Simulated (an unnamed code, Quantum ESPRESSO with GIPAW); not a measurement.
# LiTaO3: relaxing the structure ahead of an NMR calculation

Aim: relax the atoms of LiTaO3 and see how far that moves its NMR shieldings.

Main program and level: Quantum ESPRESSO with GIPAW 8.0dev (patched build); DFT, PBEsol, plane-wave PAW (pslibrary 1.0.0 recipes), relaxation.

## (1) Starting point

Symmetry: R3c, No. 161, trigonal system. Conventional cell: a = 5.154 Å, b = 5.154 Å, c = 13.783 Å, α = 90.00°, β = 90.00°, γ = 120.00°. Ta has 6 O at 1.91 to 2.07 Å nearest. O has 2 Ta at 1.91 to 2.07 Å and 2 Li at 2.04 to 2.31 Å nearest. Nearest to Li lie 6 O at 2.04 to 2.31 Å. Farther neighbours and most contacts between anions are not listed.

As a file:

```cif
data_structure
_symmetry_space_group_name_H-M 'P 1'
_symmetry_Int_Tables_number 1
_cell_length_a 5.4738
_cell_length_b 5.4738
_cell_length_c 5.4738
_cell_angle_alpha 56.171
_cell_angle_beta 56.171
_cell_angle_gamma 56.171
_cell_volume 105.69
loop_
_atom_site_label
_atom_site_type_symbol
_atom_site_fract_x
_atom_site_fract_y
_atom_site_fract_z
_atom_site_occupancy
Ta1 Ta 0.49910 0.49910 0.49910 1
Ta2 Ta 0.99910 0.99910 0.99910 1
O3 O 0.13630 0.77357 0.38073 1
O4 O 0.77357 0.38073 0.13630 1
O5 O 0.38073 0.13630 0.77357 1
O6 O 0.88073 0.27357 0.63630 1
O7 O 0.63630 0.88073 0.27357 1
O8 O 0.27357 0.63630 0.88073 1
Li9 Li 0.21920 0.21920 0.21920 1
Li10 Li 0.71920 0.71920 0.71920 1
```

## (2) Relaxation

The free atoms are relaxed at fixed cell.

The input, relax.in:

```
&control
  calculation = 'relax'
  prefix = 'x'
  outdir = './tmp/'
  pseudo_dir = './'
  nstep = 50
  forc_conv_thr = 6.0d-04
  etot_conv_thr = 1.0d-05
/
&system
  ibrav = 0
  nat = 10
  ntyp = 3
  ecutwfc = 50
  ecutrho = 330
  nbnd = 34
/
&electrons
  conv_thr = 1.0d-08
  mixing_beta = 0.7
  electron_maxstep = 100
/
&ions
/
ATOMIC_SPECIES
  Ta 180.948 Ta.pbesol-spn-kjpaw_psl.1.0.0-gipaw.UPF
  O 15.999 O.pbesol-n-kjpaw_psl.1.0.0-gipaw.UPF
  Li 6.940 Li.pbesol-sl-kjpaw_psl.1.0.0-gipaw.UPF
CELL_PARAMETERS angstrom
  2.57700000 1.48783164 4.59433333
  -2.57700000 1.48783164 4.59433333
  0.00000000 -2.97566329 4.59433333
ATOMIC_POSITIONS crystal
  Ta 0.49910000 0.49910000 0.49910000
  Ta 0.99910000 0.99910000 0.99910000
  O 0.13630000 0.77357000 0.38073000
  O 0.77357000 0.38073000 0.13630000
  O 0.38073000 0.13630000 0.77357000
  O 0.88073000 0.27357000 0.63630000
  O 0.63630000 0.88073000 0.27357000
  O 0.27357000 0.63630000 0.88073000
  Li 0.21920000 0.21920000 0.21920000
  Li 0.71920000 0.71920000 0.71920000
K_POINTS automatic
  4 4 4 0 0 0
```

Launch:

```
mpirun -np 4 pw.x -nk 4 -in relax.in > relax.out
```

The program printed:

```text
using ibrav=0 with symmetry is DISCOURAGED, use correct ibrav instead

     bravais-lattice index     =            0
     lattice parameter (alat)  =      10.3440  a.u.
     unit-cell volume          =     713.2447 (a.u.)^3
     number of atoms/cell      =           10
     number of atomic types    =            3
     number of electrons       =        68.00
     number of Kohn-Sham states=           34
     kinetic-energy cutoff     =      50.0000  Ry
     charge density cutoff     =     330.0000  Ry
     scf convergence threshold =      1.0E-08
     mixing beta               =       0.7000
     number of iterations used =            8  plain     mixing
     energy convergence thresh.=      1.0E-05
     force convergence thresh. =      6.0E-04
     Exchange-correlation= SLA-PW-PSX-PSC
                           (   1   4  10   8   0   0   0)
     nstep                     =           50

     celldm(1)=  10.343980  celldm(2)=   0.000000  celldm(3)=   0.000000
     celldm(4)=   0.000000  celldm(5)=   0.000000  celldm(6)=   0.000000

     crystal axes: (cart. coord. in units of alat)
               a(1) = (   0.470788   0.271810   0.839332 )
               a(2) = (  -0.470788   0.271810   0.839332 )
               a(3) = (   0.000000  -0.543619   0.839332 )

     reciprocal axes: (cart. coord. in units 2 pi/alat)
               b(1) = (  1.062049  0.613174  0.397141 )
               b(2) = ( -1.062049  0.613174  0.397141 )
               b(3) = (  0.000000 -1.226348  0.397141 )

     PseudoPot. # 1 for Ta read from file:
     ./Ta.pbesol-spn-kjpaw_psl.1.0.0-gipaw.UPF

     PseudoPot. # 2 for O  read from file:
     ./O.pbesol-n-kjpaw_psl.1.0.0-gipaw.UPF

     PseudoPot. # 3 for Li read from file:
     ./Li.pbesol-sl-kjpaw_psl.1.0.0-gipaw.UPF

     atomic species   valence    mass     pseudopotential
     Ta               13.00   180.94800     Ta( 1.00)
     O                 6.00    15.99900     O ( 1.00)
     Li                3.00     6.94000     Li( 1.00)

      6 Sym. Ops. (no inversion) found ( 3 have fractional translation)

   Cartesian axes

     site n.     atom                  positions (alat units)
         1        Ta     tau(   1) = (  -0.0000000  -0.0000000   1.2567315  )
         2        Ta     tau(   2) = (   0.0000000  -0.0000000   2.5157293  )
         3        O      tau(   3) = (  -0.3000192   0.0403393   1.0832417  )
         4        O      tau(   4) = (   0.1849445   0.2396546   1.0832417  )
         5        O      tau(   5) = (   0.1150748  -0.2799939   1.0832417  )
         6        O      tau(   6) = (   0.2858438  -0.0321551   1.5029076  )
         7        O      tau(   7) = (  -0.1150748   0.2636255   1.5029076  )
         8        O      tau(   8) = (  -0.1707690  -0.2314704   1.5029076  )
         9        Li     tau(   9) = (   0.0000000  -0.0000000   0.5519446  )
        10        Li     tau(  10) = (   0.0000000  -0.0000000   1.8109423  )

     number of k points=    13
                       cart. coord. in units 2pi/alat
        k(    1) = (   0.0000000   0.0000000   0.0000000), wk =   0.0312500
        k(    2) = (   0.0000000  -0.3065870   0.0992853), wk =   0.1875000
        k(    3) = (  -0.0000000   0.6131741  -0.1985707), wk =   0.0937500
        k(    4) = (  -0.2655122  -0.1532935   0.1985707), wk =   0.1875000
        k(    5) = (  -0.2655122   0.7664676  -0.0992853), wk =   0.3750000
        k(    6) = (  -0.2655122   0.4598805   0.0000000), wk =   0.1875000
        k(    7) = (   0.5310243   0.3065870  -0.3971413), wk =   0.0937500
        k(    8) = (   0.0000000   0.0000000   0.2978560), wk =   0.0625000
        k(    9) = (   0.0000000   0.9197611   0.0000000), wk =   0.1875000
        k(   10) = (   0.0000000   0.6131741   0.0992853), wk =   0.1875000
        k(   11) = (   0.7965365   0.4598805  -0.2978560), wk =   0.1875000
        k(   12) = (   0.7965365   0.1532935  -0.1985707), wk =   0.1875000
        k(   13) = (   0.0000000   0.0000000  -0.5957120), wk =   0.0312500

     Dense  grid:    72105 G-vectors     FFT dimensions: (  60,  60,  60)

     Smooth grid:    34023 G-vectors     FFT dimensions: (  48,  48,  48)

     Check: negative core charge=   -0.000002

     Initial potential from superposition of free atoms

     starting charge      67.9888, renormalised to      68.0000
     Starting wfcs are   54 randomized atomic wfcs

     Self-consistent Calculation

     iteration #  1     ecut=    50.00 Ry     beta= 0.70
     Davidson diagonalization with overlap
     ethr =  1.00E-02,  avg # of iterations =  1.0

     total energy              =   -1711.74363447 Ry
     estimated scf accuracy    <       3.37549205 Ry

     iteration #  2     ecut=    50.00 Ry     beta= 0.70
     Davidson diagonalization with overlap
     ethr =  4.96E-03,  avg # of iterations =  9.2

     total energy              =   -1712.97452401 Ry
     estimated scf accuracy    <       5.14410055 Ry

     iteration #  3     ecut=    50.00 Ry     beta= 0.70
     Davidson diagonalization with overlap
     ethr =  4.96E-03,  avg # of iterations =  2.0

     total energy              =   -1712.50611425 Ry
     estimated scf accuracy    <       1.37950816 Ry

     iteration #  4     ecut=    50.00 Ry     beta= 0.70
     Davidson diagonalization with overlap
[...]
Self-consistent Calculation

[...]
Threshold (ethr) on eigenvalues was too large:
     Diagonalizing with lowered threshold

[...]
End of self-consistent calculation
     [one-electron energies left out]

!    total energy              =   -1713.74692586 Ry
     total all-electron energy =    -63332.352153 Ry
[...]
The total energy is the sum of the following terms:
     one-electron contribution =    -141.36462313 Ry
     hartree contribution      =     105.57463251 Ry
     xc contribution           =    -132.33042226 Ry
     ewald contribution        =    -329.13972010 Ry
     one-center paw contrib.   =   -1216.48679288 Ry

     convergence has been achieved in  14 iterations

     Forces acting on atoms (cartesian axes, Ry/au):

[...]
Total force =     0.006367     Total SCF correction =     0.000008
     Energy error            =      2.0E-04 Ry
     Gradient error          =      2.6E-03 Ry/Bohr

     number of scf cycles    =   4
     number of bfgs steps    =   3

     energy             old  =   -1713.7467225461 Ry
     energy             new  =   -1713.7469258607 Ry

     CASE: energy            _new < energy            _old

     new trust radius        =       0.0156740454 bohr
     new conv_thr            =       0.0000000004 Ry

ATOMIC_POSITIONS (crystal)
[...]
XML data file
     NEW-OLD atomic charge density approx. for the potential

     Check: negative core charge=   -0.000002

     Self-consistent Calculation

[...]
End of self-consistent calculation
     [one-electron energies left out]

!    total energy              =   -1713.74706052 Ry
     total all-electron energy =    -63332.352288 Ry
[...]
The total energy is the sum of the following terms:
     one-electron contribution =    -141.96749352 Ry
     hartree contribution      =     105.87786435 Ry
     xc contribution           =    -132.34129424 Ry
     ewald contribution        =    -328.82881967 Ry
     one-center paw contrib.   =   -1216.48731744 Ry

     convergence has been achieved in  12 iterations

     Forces acting on atoms (cartesian axes, Ry/au):

[...]
Total force =     0.001465     Total SCF correction =     0.000009
     Energy error            =      1.3E-04 Ry
     Gradient error          =      6.4E-04 Ry/Bohr

     number of scf cycles    =   5
     number of bfgs steps    =   4

     energy             old  =   -1713.7469258607 Ry
     energy             new  =   -1713.7470605177 Ry

     CASE: energy            _new < energy            _old

     new trust radius        =       0.0021911961 bohr
     new conv_thr            =       0.0000000001 Ry

ATOMIC_POSITIONS (crystal)
[...]
XML data file
     NEW-OLD atomic charge density approx. for the potential

     Check: negative core charge=   -0.000002

     Self-consistent Calculation

[...]
Threshold (ethr) on eigenvalues was too large:
     Diagonalizing with lowered threshold

[...]
total energy              =   -1713.74706452 Ry
[...]
iteration #  6     ecut=    50.00 Ry     beta= 0.70
     Davidson diagonalization with overlap
     ethr =  1.06E-11,  avg # of iterations =  7.9

     total energy              =   -1713.74706453 Ry
     estimated scf accuracy    <          7.7E-09 Ry

     iteration #  7     ecut=    50.00 Ry     beta= 0.70
     Davidson diagonalization with overlap
     ethr =  1.06E-11,  avg # of iterations =  2.0

     total energy              =   -1713.74706453 Ry
     estimated scf accuracy    <          2.0E-09 Ry

     iteration #  8     ecut=    50.00 Ry     beta= 0.70
     Davidson diagonalization with overlap
     ethr =  2.96E-12,  avg # of iterations =  8.0

     total energy              =   -1713.74706453 Ry
     estimated scf accuracy    <          1.5E-09 Ry

     iteration #  9     ecut=    50.00 Ry     beta= 0.70
     Davidson diagonalization with overlap
     ethr =  2.24E-12,  avg # of iterations =  1.7

     total energy              =   -1713.74706453 Ry
     estimated scf accuracy    <          8.4E-10 Ry

     iteration # 10     ecut=    50.00 Ry     beta= 0.70
     Davidson diagonalization with overlap
     ethr =  1.23E-12,  avg # of iterations =  6.3

     End of self-consistent calculation
     [one-electron energies left out]

!    total energy              =   -1713.74706453 Ry
     total all-electron energy =    -63332.352292 Ry
     estimated scf accuracy    <          1.9E-11 Ry

     The total energy is the sum of the following terms:
     one-electron contribution =    -142.06567435 Ry
     hartree contribution      =     105.92729713 Ry
     xc contribution           =    -132.34301348 Ry
     ewald contribution        =    -328.77826858 Ry
     one-center paw contrib.   =   -1216.48740525 Ry

     convergence has been achieved in  10 iterations

     Forces acting on atoms (cartesian axes, Ry/au):

[...]
atom    6 type  2   force =    -0.00026628    0.00001434    0.00025040
     atom    7 type  2   force =     0.00012072   -0.00023778    0.00025040
     atom    8 type  2   force =     0.00014556    0.00022343    0.00025040
     atom    9 type  3   force =     0.00000000    0.00000000   -0.00054319
     atom   10 type  3   force =     0.00000000    0.00000000   -0.00054319

     Total force =     0.001216     Total SCF correction =     0.000006
     Energy error            =      4.0E-06 Ry
     Gradient error          =      5.4E-04 Ry/Bohr

     bfgs converged in   6 scf cycles and   5 bfgs steps
     (criteria: energy <  1.0E-05 Ry, force <  6.0E-04 Ry/Bohr)

     End of BFGS Geometry Optimization

     Final energy             =   -1713.7470645304 Ry

     File ./tmp/x.bfgs deleted, as requested
Begin final coordinates

ATOMIC_POSITIONS (crystal)
[...]
O                0.8778881225        0.2723398386        0.6394316297
O                0.6394316297        0.8778881225        0.2723398386
O                0.2723398386        0.6394316297        0.8778881225
Li               0.2185427112        0.2185427112        0.2185427112
Li               0.7185427112        0.7185427112        0.7185427112
End final coordinates

     XML data file, charge density, pseudopotentials, collected wavefunctions

   JOB DONE.
```

It took 4.5 min on 4 MPI ranks of Arm Neoverse V1, shared host; peak memory 0.7 GiB.

Relaxation path:

```tsv
step	energy less that of the first step (eV)	largest force (eV/Å)
1	0.0000	0.1628
2	-0.0028	0.1369
3	-0.0053	0.1091
4	-0.0081	0.0669
5	-0.0099	0.0165
6	-0.0100	0.0140
```

The atoms that moved most (Å):

```tsv
atom	dx	dy	dz	length
Ta1	0.000	0.000	0.022	0.022
Ta2	0.000	0.000	0.022	0.022
O5	-0.015	0.004	-0.004	0.017
O7	0.015	0.004	-0.004	0.017
O3	0.011	0.011	-0.004	0.017
O8	-0.011	0.011	-0.004	0.017
O4	0.004	-0.015	-0.004	0.017
O6	-0.004	-0.015	-0.004	0.017
```

Final coordinates:

```
CELL_PARAMETERS angstrom
2.57700 1.48783 4.59433
-2.57700 1.48783 4.59433
0.00000 -2.97566 4.59433
ATOMIC_POSITIONS crystal
Ta 0.50070 0.50070 0.50070
Ta 0.00070 0.00070 0.00070
O 0.13943 0.77234 0.37789
O 0.77234 0.37789 0.13943
O 0.37789 0.13943 0.77234
O 0.87789 0.27234 0.63943
O 0.63943 0.87789 0.27234
O 0.27234 0.63943 0.87789
Li 0.21854 0.21854 0.21854
Li 0.71854 0.71854 0.71854
```

The relaxation ends 1.0 meV an atom lower, with a largest force of 0.014 eV/Å.

## (3) Shieldings on the relaxed structure

The current that a uniform magnetic field induces gives the shielding at each nucleus.

pw.x and gipaw.x (a patched development version of Quantum ESPRESSO), PBEsol, 55 Ry, mesh 4×4×4.

The input, nmr.in:

```
&inputgipaw
  job = 'nmr'
  prefix = 'x'
  tmp_dir = './tmp/'
  restart_mode = 'from_scratch'
  verbosity = 'low'
  q_gipaw = 0.01
  spline_ps = .true.
  conv_threshold = 1.0d-11
  use_nmr_macroscopic_shape = .false.
  pawproj(1) = .true.
  pawproj(2) = .true.
  pawproj(3) = .true.
/
```

Launch:

```
mpirun -np 4 gipaw.x -in nmr.in > nmr.out
```

The program printed:

```text
[banner, memory and clock lines left out]
[a note of our patched build left out]

     Parallelizing q-star over 1 images

     IMPORTANT: XC functional enforced from input :
     Exchange-correlation= PBESOL
                           (   1   4  10   8   0   0   0)
     Any further DFT definition will be discarded
     Please, verify this is what you really want

     Check: negative core charge=   -0.000002
[...]
WARNING: some symmetry operations do not permute x, y and z, so the susceptibility and the shape term are
     wrong: all shieldings move alike (in wurtzite BN nosym gave 13 and 6 ppm more at 3 and 6 points an axis).
     Run pw.x with nosym, and raise the mesh until the susceptibility stays

     alpha_pv=    133.7697 eV

     spline_ps is .false., expect some extrapolation errors

     q-space interpolation up to    66.00 Rydberg

     GIPAW job: nmr
     NMR macroscopic correction: no
[...]
Computing the magnetic susceptibility     isolve=0    ethr=  0.1000E-10
     Starting from scratch
[...]
Atom  1  Ta  pos: ( -0.000000 -0.000000  1.260755)  Total sigma:        3010.86
[...]
Ta      1    anisotropy:    -96.45    eta:    0.0000
[...]
Atom  2  Ta  pos: ( -0.000000 -0.000000  2.519752)  Total sigma:        3010.86
[...]
Atom  3  O   pos: ( -0.297966  0.042401  1.082452)  Total sigma:        -117.13
[...]
O       3    anisotropy:    300.19    eta:    0.2002
[...]
Atom  4  O   pos: (  0.185703  0.236845  1.082452)  Total sigma:        -117.13
[...]
Atom  5  O   pos: (  0.112263 -0.279246  1.082452)  Total sigma:        -117.13
[...]
Atom  6  O   pos: (  0.285085 -0.034964  1.502118)  Total sigma:        -117.13
[...]
Atom  7  O   pos: ( -0.112263  0.264373  1.502118)  Total sigma:        -117.13
[...]
Atom  8  O   pos: ( -0.172822 -0.229409  1.502118)  Total sigma:        -117.13
[...]
Atom  9  Li  pos: ( -0.000000 -0.000000  0.550290)  Total sigma:          84.52
[...]
Li      9    anisotropy:     -2.58    eta:    0.0000
[...]
Atom 10  Li  pos: (  0.000000 -0.000000  1.809287)  Total sigma:          84.52
[...]
```

It took 13 min on 4 MPI ranks; peak memory 0.48 GiB.

Before and after:

```tsv
site	atom no.	mean bond before (Å)	after (Å)	σ_iso before (ppm)	after (ppm)
Ta	1	1.991	1.984	2979.9	3010.9
O	3	2.083	2.082	-120.6	-117.1
Li	9	2.174	2.180	84.49	84.52
```

## (4) Summary of results

```json
{
 "σ_iso of Ta": "3011 ppm",
 "σ_iso of O": "-117.1 ppm",
 "σ_iso of Li": "84.52 ppm"
}
```

The largest change of shielding is +30.9 ppm, on Ta. The largest move of an atom is 0.022 Å in the cell's frame. Spin-orbit coupling is missing, which matters for Ta and for the light atoms bound to such centres; it can also move field gradients at such atoms, by some per cent and up to a factor of two. The scalar-relativistic files are used with non-relativistic response operators, which weighs most on the heavy atoms' own shieldings. In PBE checks against another PAW code, field gradients made this way came out (cores as stored) 4 to 9 % larger on O (three silicas and corundum) and 6 % smaller on Al (corundum alone). This build of gipaw.x prints that it is not audited and that its numbers are no references by themselves. The session's other runs are not shown; 0 of its 12 runs failed.

[Banner, clock, file and message-heading lines were taken out of the pw.x and gipaw.x logs.]

[Logs are printed without paths, hosts, clocks, repeated set-up lines and the standing remarks that a program may print on its own settings, such as how far it seeks lower states.]

[Hosts, paths, dates, database ids (printed as entryN), source tags and the programs' standing remarks are cut or masked in the printed files.]
